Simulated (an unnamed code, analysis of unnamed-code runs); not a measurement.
# V_Br in LiBr (Fm-3m): charge-transition levels and formation energies

Aim: at which Fermi levels does V_Br in LiBr (Fm-3m) change its charge? The model is a cell of 128 host atoms with 1 Br taken out.

Main program and level: unnamed code; place-levels on PBE runs: charge-transition levels and formation energies with image-charge correction and potential alignment at the atomic sites.

## (1) The starting structure

The cell holds 127 atoms: 64 Li and 63 Br. Its edges and angles: a = 15.581 Å, b = 15.581 Å, c = 15.581 Å, α = 60.0°, β = 60.0°, γ = 60.0°. It derives from LiBr (space group Fm-3m). Nearest the centre at fractional (0.375, 0.375, 0.625): Li46 at 2.75 Å, Li52 at 2.75 Å, Li54 at 2.75 Å, Li78 at 2.75 Å, Li76 at 2.75 Å, Li84 at 2.75 Å, Br40 at 3.90 Å, Br14 at 3.90 Å.

Screening for the image-charge correction: ε∞ = 3.56, ε0 = 12.63, from a response run on this crystal (DFPT, PBEsol) at that run's own cell.

The cell's shortest repeat is 15.6 Å.

## (2) Charge states

Levels follow from differences of total energies between charge states, each relaxed by itself.

Each atom starts 0.05 Å or so off its site in a random direction: a symmetric start keeps its symmetry, and would miss off-centre moves and Jahn–Teller distortions. Forces are taken at the zone centre alone. The cell holds 1 electron fewer than the neutral one, with a uniform background that keeps it neutral on the whole.

The sampling was tested on the host first: at the k-points planned (1x1x1 Gamma-centred) its energy lies 0.005 eV an atom from the dense-mesh value, under the bound of 0.02 eV set for this test; that bounds the host's error, not the defect's.

One state's input; the others differ in charge, spin, start and seed, and in occupations where the table says so.

qp1.relax_smeared/input.yaml

```yaml
crystal:
  lattice:
    - [0.0, 2.75444022, 2.75444022]
    - [2.75444022, 0.0, 2.75444022]
    - [2.75444022, 2.75444022, 0.0]
  atoms:
    - { symbol: Li, position: [0.0, 0.0, 0.0] }
    - { symbol: Br, position: [0.5, 0.5, 0.5] }
  supercell: [4, 4, 4]
  defects: [{ vacancy: 45 }]
total_charge: 1
basis:
  ecutwfc: 420
  xc_grid: 2
hamiltonian:
  xc: pbe
kpoints:
  mp_grid: { grid: [1, 1, 1] }
scf:
  occupations: { method: fermi_dirac, width: 0.01 }
  max_iter: 80
output:
  forces: true
  charged_corrections: { epsilon: 3.56, static_epsilon: 12.63 }
relax:
  f_tol: 0.01
  max_steps: 80
  random_displacement: { amplitude: 0.05, seed: 7 }
checkpoint:
  write: "../qp1.relax_smeared.run"
  compress: false
  write_wavefunctions: true
  write_every: 100000
```

Command:

```sh
> dft run input.yaml --threads 4 --pin off --max-ram 7536MiB --backend cpu --events-out ev --progress --plain --runs-dir out
```

The run of this state that the levels use, under PBE:

qp1.point/input.yaml

```yaml
crystal:
  checkpoint: "../qp1.relax_smeared.run"
  host: checkpoint
total_charge: 1
basis:
  ecutwfc: 420
  xc_grid: 2
hamiltonian:
  xc: pbe
kpoints:
  mp_grid: { grid: [1, 1, 1] }
scf:
  occupations: { method: fermi_dirac, width: 0.01 }
  max_iter: 80
output:
  forces: true
  eigenvalues: true
  charged_corrections:
    epsilon: 3.56
    static_epsilon: 12.63
    defect_position: [0.375, 0.375, 0.625]
  eigenstates: { localisation: true }
  populations: true
  band_densities: [{ bands: [v1, v1] }, { bands: [c1, c1] }]
  write_density: true
  write_potential: true
  volumetric_format: npy
  elf: true
checkpoint:
  read: "../qp1.relax_smeared.run"
  write: "../qp1.point.run"
  compress: false
  write_wavefunctions: false
  write_every: 100000
```

Relaxations under PBE at the zone centre alone; times on 4 threads of AMD EPYC 9R45, shared host:

```
charge  moment (μB)  occupations    outcome  steps  largest displacement against the far atoms (Å)  time
    +1            0  fermi-dirac  converged      5                                            0.31  38 s
     0            1  fermi-dirac  converged      3                                            0.04  69 s
```

Single points under PBE at the zone centre alone; times on 4 threads of AMD EPYC 9R45, shared host:

```csv
charge,moment (μB),occupations,outcome,time
+1,0,fermi-dirac,converged,9 s
0,1,fermi-dirac,converged,26 s
```

Distances (Å) from the ideal centre to the nearest atoms after relaxation with PBE:

```
charge  moment (μB)       1.       2.       3.       4.       5.       6.
     0            1  Li 2.72  Li 2.72  Li 2.72  Li 2.73  Li 2.73  Li 2.73
    +1            0  Li 3.06  Li 3.06  Li 3.06  Li 3.07  Li 3.07  Li 3.07
```

## (3) place-levels, PBE

A charged cell interacts with its images and the background, and its potential has another zero than the host's. place-levels removes the first by a point-charge model, screened by the static dielectric constant since the ions have relaxed around the charge, and the second by comparing potentials at atoms far from the defect.

The host is a run of the defect-free crystal in the same cutoffs, grids and k-points, so that basis and sampling errors cancel in part in the differences. The host is run in a cell of 2 atoms on a matching mesh. Its band edges are searched through the zone by a band path, so the gap is smaller than, or equal to, that on the mesh. Chemical potentials are energies per atom of Br (solid Br2 (Cmce)), run with the same functional and cutoff.

levels.point.yaml

```yaml
host:
  run: host.point.run
states: [qp1.point.run, q0_M1.point.run]
geometry_from:
  qp1.point.run: qp1.relax_smeared.run
  q0_M1.point.run: q0_M1.relax_smeared.run
chemical_potentials:
  Br:
    energy: -2783.181361
    dataset: "<sha256 of the dataset>"
epsilon: 3.56
static_epsilon: 12.63
vertical:
  - { from: qp1.point.run, to: qp1.point_neutral.run }
```

Command:

```sh
> dft place-levels levels.point.yaml -- --threads 4 --pin off --max-ram 7536MiB
```

Numbers of over 12 decimals in the logs are rounded to 6 here.

Output:

```text
[... repeated set-up lines and file paths are left out, and long positions are rounded to six places ...]
(+1/0) 3.950 eV above the valence edge, 0.961 eV under the conduction edge
formation energy of charge +1: -0.095 eV with the Fermi level at the valence edge
formation energy of charge 0: +3.855 eV with the Fermi level at the valence edge
vertical +1 to 0: no energy, since no alignment is typed
  the change from vertical[0].from (qp1.point.run) to vertical[0].to (qp1.point_neutral.run): by its potential at epsilon 3.56 it stands at 0.375 0.375 0.625, with an rms radius of about 3.2 Å (1.8 1.8 1.8 Å across the planes of the cell's vectors); [...]
  edges by pbe, gap 4.911 eV; the host is sampled to repeats of 15.58 Å
  the defect's cells are sampled to repeats of 15.58 Å, like sampling
  charge +1: -188639.6691 eV with its correction of +0.010 eV, at epsilon 12.63, aligned at sites: -0.1082 eV, mean over 47 atomic sites at or beyond 7.79 Å from the defect at [0.3750, 0.3750, 0.6250], with +0.000000 for the charge's moments and without [...]
  charge 0: +0.000 eV for its dipole among its images, +0.000 omitted
  of states[0] (qp1.point.run): its only k-point is the zone centre, where a defect's energies can be off by tenths of an eV or more: see "From the zone centre to a mesh" in the quickstart
  of states[1] (q0_M1.point.run): its only k-point is the zone centre, where a defect's energies can be off by tenths of an eV or more: see "From the zone centre to a mesh" in the quickstart
  of vertical[0].from (qp1.point.run): its only k-point is the zone centre, where a defect's energies can be off by tenths of an eV or more: see "From the zone centre to a mesh" in the quickstart
  of vertical[0].to (qp1.point_neutral.run): its only k-point is the zone centre, where a defect's energies can be off by tenths of an eV or more: see "From the zone centre to a mesh" in the quickstart
```

It took 0.21 s on 4 threads of AMD EPYC 9R45, shared host.

Levels between the charges placed, in eV above the valence top:

```
     gap (eV)  (+1/0)
PBE      4.91    3.95
```

Corrections by state:

```
charge  moment (μB)  image terms and alignment (eV)  band filling (eV)  ε used  over the lowest of its charge, as the program ranks them, band filling apart (eV)
    +1          0.0                           0.010                  -   12.63                                                                              0.000
     0          1.0                           0.000                  -       -                                                                              0.000
```

The charged structures listed were also run neutral, and place-levels reads from each pair, by the potential or the spins, how wide the charge is by which they differ; that can be the carrier of either run.

```csv
charge,rms radius (Å),spread where it is widest against the cell (Å),wide from (Å),reading
+1,3.2,1.84,2.20,narrow
```

The neutral runs of these pairs need not share the spin of the lowest neutral state, and very wide values only mean spread over the cell.

From the program's caveats on the states, each cut to its opening words:

- charge +1, 0 (1 μB): its only k-point is the zone centre, where a defect's energies can be off by tenths of an eV or more

The host's formation energy from the elements is -1.541 eV per atom; it sets how far the chemical potentials can move.

Limit set by the element alone; other compounds of these elements are not counted. Chemical potentials from the elements' reference states: Br 0.00 eV, Li -3.08 eV. Formation energies (Br-rich), with the Fermi level at the valence top and at the conduction bottom (gap 4.91 eV):

```
charge  at valence top (eV)  at conduction bottom (eV)  correction included (eV)
    +1                -0.10                       4.82                      0.01
     0                 3.85                       3.85                      0.00
```

| Fermi level (eV) | lowest formation energy (eV) |
| --- | --- |
| 0.00 | -0.10 |
| 0.45 | 0.35 |
| 0.89 | 0.80 |
| 1.34 | 1.24 |
| 1.78 | 1.69 |
| 2.23 | 2.14 |
| 2.68 | 2.59 |
| 3.13 | 3.03 |
| 3.57 | 3.48 |
| 4.02 | 3.85 |
| 4.47 | 3.85 |
| 4.91 | 3.85 |

Limit set by the element alone; other compounds of these elements are not counted. Chemical potentials from the elements' reference states: Li 0.00 eV, Br -3.08 eV. Formation energies (Li-rich), with the Fermi level at the valence top and at the conduction bottom (gap 4.91 eV):

| charge | at valence top (eV) | at conduction bottom (eV) | correction included (eV) |
| --- | --- | --- | --- |
| +1 | -3.18 | 1.73 | 0.01 |
| 0 | 0.77 | 0.77 | 0.00 |

```
Fermi level (eV)  lowest formation energy (eV)
            0.00                         -3.18
            0.45                         -2.73
            0.89                         -2.29
            1.34                         -1.84
            1.78                         -1.39
            2.23                         -0.95
            2.68                         -0.50
            3.13                         -0.05
            3.57                          0.40
            4.02                          0.77
            4.47                          0.77
            4.91                          0.77
```

## (4) Summary of results

```yaml
gap_of_the_host: 4.91 eV (PBE)
level_plus_1_over_0: 3.95 eV above the valence top
lowest_of_the_charges_placed_just_above_the_valence_top_0p02_ev: +1
lowest_of_the_charges_placed_just_below_the_conduction_bottom_0p02_ev: 0
lowest_formation_energy_at_mid_gap_of_the_charges_run_br_rich: 2.36 eV
lowest_formation_energy_at_mid_gap_of_the_charges_run_li_rich: -0.72 eV
```

In words: Of the charges placed (0 and +1), the lowest changes at 3.95 eV (+1/0) above the valence top, in a gap of 4.91 eV. Charges above +1 and below 0 were not placed, so these runs say nothing of levels that involve them. States placed: +1 at 0 μB; 0 at 1 μB. Other spin states or structures, where not listed, weren't placed. Limits: PBE makes the gap too small and tends to spread out bound carriers.

[Logs are printed without paths, hosts, clocks, repeated set-up lines and the standing remarks that a program may print on its own settings, such as how far it seeks lower states.]

[Hosts, paths, dates, database ids (printed as entryN), source tags and the programs' standing remarks are cut or masked in the printed files.]

[Where a table of states has a column of steps, it counts the stored structures, which are thinned; the runs took as many ionic steps or more.]

[A defect's name tells the site on which it was built; relaxed atoms can leave that site.]

[For some hosts the program warned that the k-mesh of the response run may be too coarse for force constants and the static dielectric constant; such warnings are not shown here.]
